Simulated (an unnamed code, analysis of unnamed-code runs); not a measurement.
# V_Cl (0) in a 96-atom cell of AlClO (Pmmn)

Wanted: the geometry of V_Cl at charge 0 in AlClO (Pmmn), and the states that it brings. We take a cell of 96 host atoms with 1 Cl taken out.

Main program and level: unnamed code; plane-wave PAW DFT, PBEsol; relaxation and single points of a defect supercell.

## Step 1: Starting point

The cell holds 95 atoms: 32 Al, 31 Cl and 32 O. Its edges and angles: a = 9.610 Å, b = 9.610 Å, c = 16.575 Å, α = 90.0°, β = 90.0°, γ = 81.6°. It derives from AlClO (space group Pmmn). Nearest the centre at fractional (0.500, 0.500, 0.349): Al26 at 2.30 Å, Al49 at 2.30 Å, O94 at 2.89 Å, Cl30 at 3.14 Å, Cl54 at 3.14 Å, O57 at 3.20 Å, O80 at 3.20 Å, O34 at 3.20 Å.

Known beforehand: the electronic dielectric constant, (3.43, 2.94, 3.12), and the static one, (9.45, 5.08, 4.65), computed on the host (DFPT, PBEsol, on the LDA cell), and a cell off the functional's own equilibrium shifts the ionic part.

The cell's shortest repeat is 9.6 Å.

Spin is on, and the cell's moment is fixed at 1 μB.

## Step 2: Relaxing the atoms, PBEsol

Each atom starts 0.08 Å or so off its site in a random direction: a symmetric start keeps its symmetry, and would miss off-centre moves and Jahn–Teller distortions. Forces are taken at the zone centre alone. The electron count is odd, so at least one spin is unpaired; this run locks the moment at 1 μB.

q0_M1.relax_smeared/input.yaml reads:

```yaml
crystal:
  lattice:
    - [3.13885122, 3.63786706, 0.0]
    - [-3.13885122, 3.63786706, 0.0]
    - [0.0, 0.0, 8.28747699]
  atoms:
    - { symbol: Al, position: [0.25, 0.75, 0.90070797] }
    - { symbol: Al, position: [0.75, 0.25, 0.90070797] }
    - { symbol: Al, position: [0.25, 0.25, 0.09929203] }
    - { symbol: Al, position: [0.75, 0.75, 0.09929203] }
    - { symbol: Cl, position: [0.0, 0.0, 0.69836152] }
    - { symbol: Cl, position: [0.5, 0.5, 0.69836152] }
    - { symbol: Cl, position: [0.0, 0.5, 0.30163848] }
    - { symbol: Cl, position: [0.5, 0.0, 0.30163848] }
    - { symbol: O, position: [0.0, 0.5, 0.95323127] }
    - { symbol: O, position: [0.5, 0.0, 0.95323127] }
    - { symbol: O, position: [0.0, 0.0, 0.04676873] }
    - { symbol: O, position: [0.5, 0.5, 0.04676873] }
  supercell: [2, 2, 2]
  defects: [{ vacancy: 76 }]
basis:
  ecutwfc: 420
  xc_grid: 2
hamiltonian:
  xc: pbesol
kpoints:
  mp_grid: { grid: [1, 1, 1] }
magnetization:
  spin_polarized: true
  initial_magnetization: 1
  spin_locking: { lock_magnetization: hard }
scf:
  occupations: { method: fermi_dirac, width: 0.01 }
  max_iter: 80
output:
  forces: true
  charged_corrections: { epsilon: [3.43, 2.94, 3.12], static_epsilon: [9.45, 5.08, 4.65] }
relax:
  f_tol: 0.01
  max_steps: 80
  random_displacement: { amplitude: 0.08, seed: 7 }
checkpoint:
  write: "../q0_M1.relax_smeared.run"
  compress: false
  write_wavefunctions: true
  write_every: 100000
```

On the command line:

```console
dft run input.yaml --threads 4 --pin off --max-ram 7536MiB --backend cpu --events-out ev --progress --plain --runs-dir out
```

Numbers of over 12 decimals in the logs are rounded to 6 here.

Log:

```text
[... repeated set-up lines and file paths are left out, and long positions are rounded to six places ...]
Engine: dft, x86_64-unknown-linux-gnu
Pseudopotentials: kind: paw
Pseudopotential: Al, paw, valence charge 3, recommended cutoff 420 eV (normal), Al.paw
Pseudopotential: Cl, paw, valence charge 7, recommended cutoff 420 eV (normal), Cl.paw
Pseudopotential: O, paw, valence charge 6, recommended cutoff 420 eV (normal), O.paw
Functional definition: PBEsol
  exchange = pbesol_x
  correlation = pbesol_c
Crystal: 95 atoms, lattice volume = 1514.119 Å³
Basis set: ecut = 420 eV, 29527 PW (Γ), exchange–correlation on 144×144×240 points (8 copies of the dense FFT grid, shifted against one another)
Bands: 348, of which v1, the nominal top of the filled ones, is band 253 counted from 1 (252 counted from 0)
Symmetry: 1 space group operations
k-points: 1
Non-local potential: Al, projectors of the file, l = 0: 2, l = 1: 2, l = 2: 1
Non-local potential: Cl, projectors of the file, l = 0: 2, l = 1: 2, l = 2: 2
Non-local potential: O, projectors of the file, l = 0: 2, l = 1: 2, l = 2: 1
PAW form: soft (Blöchl's): semilocal exchange-correlation on the pseudo side does not see the compensation charge
PAW frozen core: Al, regenerated for the run's functional, and the local potential with it (the file was generated under x = pbe(κ = 0.804, μ = 0.219515), c = pbe(β = 0.066725))
PAW frozen core: Cl, regenerated for the run's functional, and the local potential with it (the file was generated under x = pbe(κ = 0.804, μ = 0.219515), c = pbe(β = 0.066725))
PAW frozen core: O, regenerated for the run's functional, and the local potential with it (the file was generated under x = pbe(κ = 0.804, μ = 0.219515), c = pbe(β = 0.066725))
PAW one-centre angular grid: Al, 110 points (default); XC on 64 Gauss nodes
PAW one-centre angular grid: Cl, 110 points (default); XC on 64 Gauss nodes
PAW one-centre angular grid: O, 110 points (default); XC on 64 Gauss nodes
Starting moments: Σ|m| = 1 μB on 95 of 95 sites
Initial wavefunctions: pseudopotential atomic-orbital guess
Functional: x = pbesol(κ = 0.804, μ = 0.123457), c = pbesol(β = 0.046)
SCF iter   1: F=—  HF=-67789.052138 eV  |F-HF|=—  |Δ(HF+E_count)|=         —  Δρ=3.79e-2 (↑3.75e-2 ↓3.79e-2)  dr2=1.14e2  dr2_m=9.51e-2  M=1.000 μB ∫|m|=1.020 μB  β_m=0.30  ethr=3.10e-3  ⟨swp⟩=8.0  Hψ=3778  notcnv=0  defer=66
preconditioner: auto → Resta (q_TF=auto, 2.272 Å⁻¹)  ε∞=3.3  [insulator: Δε(μ)=2.053 eV  Ē_g=13.335 eV  σ=0.010 eV  W_gap=1.00  n_scr=294 (ndim 8)  ℏωp=20.0 eV  f_vac=0.085  D(μ)=0.00/eV (n_scr^D=0)  ε∞_Penn≈3.3]
spin=Collinear: Resta preconditioning applied to the charge; magnetization (m = ρ↑ − ρ↓) channel mixes plain (no charge-response kernel on spin).
SCF iter   2: F=—  HF=-67764.902620 eV  |F-HF|=—  |Δ(HF+E_count)|=    2.41e1  Δρ=1.75e-2 (↑1.72e-2 ↓1.75e-2)  dr2=2.63e1  dr2_m=5.00e-2  M=1.000 μB ∫|m|=1.021 μB  β_m=0.41  ethr=3.10e-3  ⟨swp⟩=3.0  Hψ=1332  notcnv=0  defer=176
SCF iter   3: F=—  HF=-67758.230517 eV  |F-HF|=—  |Δ(HF+E_count)|=    6.67e0  Δρ=8.26e-3 (↑8.26e-3 ↓8.25e-3)  dr2=2.89e0  dr2_m=9.92e-3  M=1.000 μB ∫|m|=1.043 μB  β_m=0.63  ethr=3.10e-3  ⟨swp⟩=3.0  Hψ=1185  notcnv=0  defer=176
SCF iter   4: F=—  HF=-67757.569915 eV  |F-HF|=—  |Δ(HF+E_count)|=   6.61e-1  Δρ=1.36e-3 (↑1.32e-3 ↓1.36e-3)  dr2=7.68e-2  dr2_m=1.67e-4  M=1.000 μB ∫|m|=1.043 μB  β_m=0.71  ethr=5.71e-4  ⟨swp⟩=4.0  Hψ=930  notcnv=0  defer=176
SCF iter   5: F=—  HF=-67757.592592 eV  |F-HF|=—  |Δ(HF+E_count)|=   2.27e-2  Δρ=4.14e-4 (↑4.03e-4 ↓4.14e-4)  dr2=7.95e-3  dr2_m=2.56e-5  M=1.000 μB ∫|m|=1.040 μB  β_m=0.75  ethr=1.52e-5  ⟨swp⟩=3.0  Hψ=1312  notcnv=0  defer=183
SCF iter   6: F=—  HF=-67757.598181 eV  |F-HF|=—  |Δ(HF+E_count)|=   5.59e-3  Δρ=2.39e-4 (↑2.39e-4 ↓2.38e-4)  dr2=2.74e-3  dr2_m=5.16e-6  M=1.000 μB ∫|m|=1.037 μB  β_m=0.71  ethr=1.58e-6  ⟨swp⟩=3.0  Hψ=1029  notcnv=0  defer=183
SCF iter   7: F=—  HF=-67757.598987 eV  |F-HF|=—  |Δ(HF+E_count)|=   8.07e-4  Δρ=5.35e-5 (↑5.32e-5 ↓5.35e-5)  dr2=2.41e-4  dr2_m=3.16e-7  M=1.000 μB ∫|m|=1.036 μB  β_m=0.75  ethr=5.42e-7  ⟨swp⟩=2.5  Hψ=1020  notcnv=0  defer=183
SCF iter   8: F=—  HF=-67757.600635 eV  |F-HF|=—  |Δ(HF+E_count)|=   1.65e-3  Δρ=2.11e-5 (↑2.11e-5 ↓2.06e-5)  dr2=3.25e-5  dr2_m=3.25e-8  M=1.000 μB ∫|m|=1.036 μB  β_m=0.79  ethr=4.77e-8  ⟨swp⟩=2.5  Hψ=994  notcnv=0  defer=183
SCF iter   9: F=—  HF=-67757.600676 eV  |F-HF|=—  |Δ(HF+E_count)|=   4.12e-5  Δρ=1.43e-5 (↑1.42e-5 ↓1.43e-5)  dr2=1.00e-5  dr2_m=5.45e-9  M=1.000 μB ∫|m|=1.036 μB  β_m=0.69  ethr=6.43e-9  ⟨swp⟩=2.5  Hψ=1018  notcnv=0  defer=183
SCF iter  10: F=-67757.600678 eV  HF=-67757.600677 eV  |F-HF|=7.05e-7  |Δ(HF+E_count)|=   1.45e-6  Δρ=3.32e-6 (↑3.32e-6 ↓3.26e-6)  dr2=6.75e-7  dr2_m=2.48e-9  M=1.000 μB ∫|m|=1.036 μB  ethr=4.95e-10  ⟨swp⟩=3.0  Hψ=2223  notcnv=0
SCF 1 converged in 10 iterations: F = -67757.600678 eV  dr2 = 6.75e-7
  greatest PAW one-centre occupation: 0.909 electrons in one spin orbital (limit 2), on the Cl atom at site 29 (counted from 0), in its partial waves of l = 0
relax step   1: F+E_penalty+E_count = -67757.60067818 eV  Δ(F+E_penalty+E_count) = +0.000e0 eV  max|allowed force component| = 3.281e0 eV/Å  Δτ_max = 0.0000 Å  (10 SCF iters, dr2 threshold 2.50e-6 eV, accepted)
[... the SCF cycles and remarks between the steps are left out from here to the last step ...]
relax step   2: F+E_penalty+E_count = -67760.88585325 eV  Δ(F+E_penalty+E_count) = -3.285e0 eV  max|allowed force component| = 2.013e0 eV/Å  Δτ_max = 0.1389 Å  (6 SCF iters, dr2 threshold 1.00e-4 eV, accepted)
relax step   3: F+E_penalty+E_count = -67762.02422376 eV  Δ(F+E_penalty+E_count) = -1.138e0 eV  max|allowed force component| = 5.499e-1 eV/Å  Δτ_max = 0.2000 Å  (6 SCF iters, dr2 threshold 1.00e-4 eV, accepted)
relax step   4: F+E_penalty+E_count = -67762.15653801 eV  Δ(F+E_penalty+E_count) = -1.323e-1 eV  max|allowed force component| = 4.235e-2 eV/Å  Δτ_max = 0.1179 Å  (6 SCF iters, dr2 threshold 2.26e-5 eV, accepted)
relax step   5: F+E_penalty+E_count = -67762.16026687 eV  Δ(F+E_penalty+E_count) = -3.729e-3 eV  max|allowed force component| = 8.178e-3 eV/Å  Δτ_max = 0.0197 Å  (8 SCF iters, dr2 threshold 1.12e-7 eV, accepted)
relax step   6: F+E_penalty+E_count = -67762.16026688 eV  Δ(F+E_penalty+E_count) = -1.534e-8 eV  max|allowed force component| = 8.185e-3 eV/Å  Δτ_max = 0.0000 Å  (2 SCF iters, accepted)
relax step   7: F+E_penalty+E_count = -67762.16182496 eV  Δ(F+E_penalty+E_count) = -1.558e-3 eV  max|allowed force component| = 1.122e-2 eV/Å  Δτ_max = 0.0240 Å  (8 SCF iters, accepted)
relax step   8: F+E_penalty+E_count = -67762.16218944 eV  Δ(F+E_penalty+E_count) = -3.645e-4 eV  max|allowed force component| = 5.783e-3 eV/Å  Δτ_max = 0.0138 Å  (7 SCF iters, dr2 threshold 1.26e-7 eV, accepted)
iter 1 solved again at ethr=9.30e-12 eV; its pass at ethr=3.10e-3 eV (dr2=4.70e-8 eV) is discarded
SCF iter   1: F=—  HF=-67762.162189 eV  |F-HF|=—  |Δ(HF+E_count)|=         —  Δρ=8.08e-7 (↑7.89e-7 ↓8.08e-7)  dr2=4.67e-8  dr2_m=6.62e-11  M=1.000 μB ∫|m|=1.034 μB  β_m=0.30  ethr=9.30e-12  ⟨swp⟩=1.0  Hψ=1938  notcnv=0  defer=173
SCF iter   2: F=-67762.162189 eV  HF=-67762.162189 eV  |F-HF|=3.58e-8  |Δ(HF+E_count)|=   1.88e-8  Δρ=5.05e-7 (↑5.02e-7 ↓5.05e-7)  dr2=2.21e-8  dr2_m=3.56e-11  M=1.000 μB ∫|m|=1.034 μB  ethr=9.25e-12  ⟨swp⟩=3.0  Hψ=1279  notcnv=0
SCF 9 converged in 2 iterations: F = -67762.162189 eV  dr2 = 2.21e-8
relax step   9: F+E_penalty+E_count = -67762.16218945 eV  Δ(F+E_penalty+E_count) = -1.375e-8 eV  max|allowed force component| = 5.773e-3 eV/Å  Δτ_max = 0.0000 Å  (2 SCF iters, accepted)
NSCF: frozen V_eff on 1 k-points
the band table was solved once a step of the walk had ended and its energy, with any forces and stress, was formed, with the checks that follow a solve (3441 applications of the Hamiltonian). They found nothing against the state; [...]
SCF converged after 2 iterations
Magnetization: 1.0000 μB (253.0000 up, 252.0000 down)
Absolute magnetization: 1.0380 μB (∫|ρ↑−ρ↓|, with the PAW one-centre terms)
Spin contamination: 0.0018 ħ² per cell (⟨S²⟩ above its minimum at these occupations)
Per-site moments (μB) at R_I (Å): [(0.000261121, 0.771134), (0.000260867, 0.771150), (1.2530031620602325e-5, 0.771336), [... 92 left out ...]
Free energy (F): -67762.162189 eV
Harris-Foulkes:  -67762.162189 eV  (|F-HF|=3.58e-8)
Internal energy: -67762.162189 eV  (E = F + TS)
E sigma→0 (E₀):  -67762.162189 eV
Fermi energy:    6.726508 (↑ 7.366080, ↓ 5.190220) eV
--- Per-component energies (eV) ---
  E_band       = -1437.393848
  E_kinetic    = 11540.373060
  E_local      = -32283.604338  (includes V_loc(G=0)·N_el)
  E_nonlocal   = 2731.435327
  E_hartree    = 12767.778335
  E_xc         = -6939.734777
  E_vxc        = -7772.516727  (∫ρ·V_xc dr)
  E_paw        = -39334.069258  (= ΣΔE_a)
  E_vpaw       = -1188.721567  (= ΣTr[D̂ρ^β])
  E_aug_tail   = 0.082537  (compensation charges beyond the density's cutoff)
  E_ewald      = -16248.596133
  E_core_change = 4.173057  (= ΣΔE_core)
  E_smearing   = -0.000000  (= −TS)
  E_closure    = 0.000000  (closes the sum)
  Σ components = -67762.162189   (vs F -67762.162189, Δ=0.00e0)
--- Forces (eV/Å), atoms counted from 1 ---
  atom   1  Al     0.00181224    -0.00250417     0.00040161
  atom   2  Al    -0.00017212    -0.00019927     0.00243908
  [... 3 atoms left out ...]
  atom   6  Cl    -0.00202264    -0.00057853    -0.00258061
  [... 19 atoms left out ...]
  atom  26  Al    -0.00133933    -0.00023564     0.00169848
  [... 3 atoms left out ...]
  atom  30  Cl    -0.00115488     0.00003965    -0.00063451
  [... 3 atoms left out ...]
  atom  34  O      0.00045812     0.00189965    -0.00151317
  [... 14 atoms left out ...]
  atom  49  Al     0.00330447     0.00156066     0.00259628
  [... 4 atoms left out ...]
  atom  54  Cl     0.00115248     0.00005548    -0.00068042
  [... 2 atoms left out ...]
  atom  57  O      0.00078824     0.00180584    -0.00289656
  [... 22 atoms left out ...]
  atom  80  O      0.00030643    -0.00288273    -0.00294690
  atom  81  O     -0.00177475    -0.00132942    -0.00171905
  [... 12 atoms left out ...]
  atom  94  O      0.00119294    -0.00033327     0.00300110
  [... 1 atom left out ...]
  max |Σ_I F_I| component: 4.99e-5 eV/Å
--- Band table (eV) ---
  k-point 0 ↑: bands = ["-16.0408", "-16.0352", "-15.3072", "-15.2970", [... 340 left out ...] "13.2205", "13.2240", "13.2392", "13.3201"]
  k-point 0 ↓: bands = ["-16.0407", "-16.0224", "-15.3018", "-15.2958", [... 340 left out ...] "13.2292", "13.2398", "13.2621", "13.3231"]
--- Relaxed structure (9 steps of the walk, 9 accepted, 0 SCFs on fresh bases) ---
  F+E_penalty+E_count = -67762.16218945 eV   max|allowed force component| = 5.773e-3 eV/Å
  atoms:
    - { symbol: Al, position: [0.125203, 0.374101, 0.450322] }
    - { symbol: Al, position: [0.375018, 0.124244, 0.450294] }
    [... 3 atoms left out ...]
    - { symbol: Cl, position: [0.253245, 0.252265, 0.348951] }
    [... 19 atoms left out ...]
    - { symbol: Al, position: [0.380869, 0.618648, 0.452281] }
    [... 3 atoms left out ...]
    - { symbol: Cl, position: [0.259931, 0.739581, 0.348342] }
    [... 3 atoms left out ...]
    - { symbol: O, position: [0.251581, 0.496921, 0.477822] }
    [... 14 atoms left out ...]
    - { symbol: Al, position: [0.619597, 0.379924, 0.452264] }
    [... 4 atoms left out ...]
    - { symbol: Cl, position: [0.740562, 0.258965, 0.348347] }
    [... 2 atoms left out ...]
    - { symbol: O, position: [0.497885, 0.250619, 0.477806] }
    [... 22 atoms left out ...]
    - { symbol: O, position: [0.502593, 0.747964, 0.477800] }
    - { symbol: O, position: [0.748921, 0.501625, 0.477802] }
    [... 12 atoms left out ...]
    - { symbol: O, position: [0.500235, 0.499302, 0.529409] }
    [... 1 atom left out ...]
```

Elapsed: 82 s, on 4 threads of Intel Xeon 6975P-C (Granite Rapids), shared host; peak memory 3.1 GiB; 5.2 min of CPU time.

Relaxation path:

```
step  energy less that of the first step (eV)  largest force component (eV/Å)
   1                                   0.0000                          3.2814
   2                                  -3.2852                          2.0128
   3                                  -4.4235                          0.5499
   4                                  -4.5559                          0.0423
   5                                  -4.5596                          0.0082
   6                                  -4.5596                          0.0082
   7                                  -4.5611                          0.0112
   8                                  -4.5615                          0.0058
   9                                  -4.5615                          0.0058
```

The atoms that moved most (Å, from the sites as typed, ahead of the random displacement, the mean shift of all atoms taken out):

```csv
atom,dx,dy,dz,length
Cl54,-0.122,0.001,-0.013,0.122
Cl30,0.122,0.001,-0.013,0.122
O94,0.000,0.001,0.100,0.100
Al49,-0.071,0.001,0.032,0.078
Al26,0.071,0.001,0.032,0.078
Al86,0.000,0.027,0.037,0.046
Al16,0.000,-0.026,0.038,0.046
Cl6,0.000,0.044,-0.003,0.044
```

The largest force component ends at 0.0058 eV/Å, within the tolerance of 0.01 eV/Å. The energy fell by 4.56 eV, counted from the randomly displaced start.

The atoms nearest to the centre after the run:

```csv
atom,distance (Å)
Al26,2.269
Al49,2.277
O94,2.987
Cl30,3.011
Cl54,3.023
O80,3.200
O34,3.204
O81,3.206
O57,3.210
```

(Part 1 of 2 ends here.)

[Logs are printed without paths, hosts, clocks, repeated set-up lines and the standing remarks that a program may print on its own settings, such as how far it seeks lower states.]

[Hosts, paths, dates, database ids (printed as entryN), source tags and the programs' standing remarks are cut or masked in the printed files.]

[A defect's name tells the site on which it was built; relaxed atoms can leave that site.]

[For some hosts the program warned that the k-mesh of the response run may be too coarse for force constants and the static dielectric constant; such warnings are not shown here.]
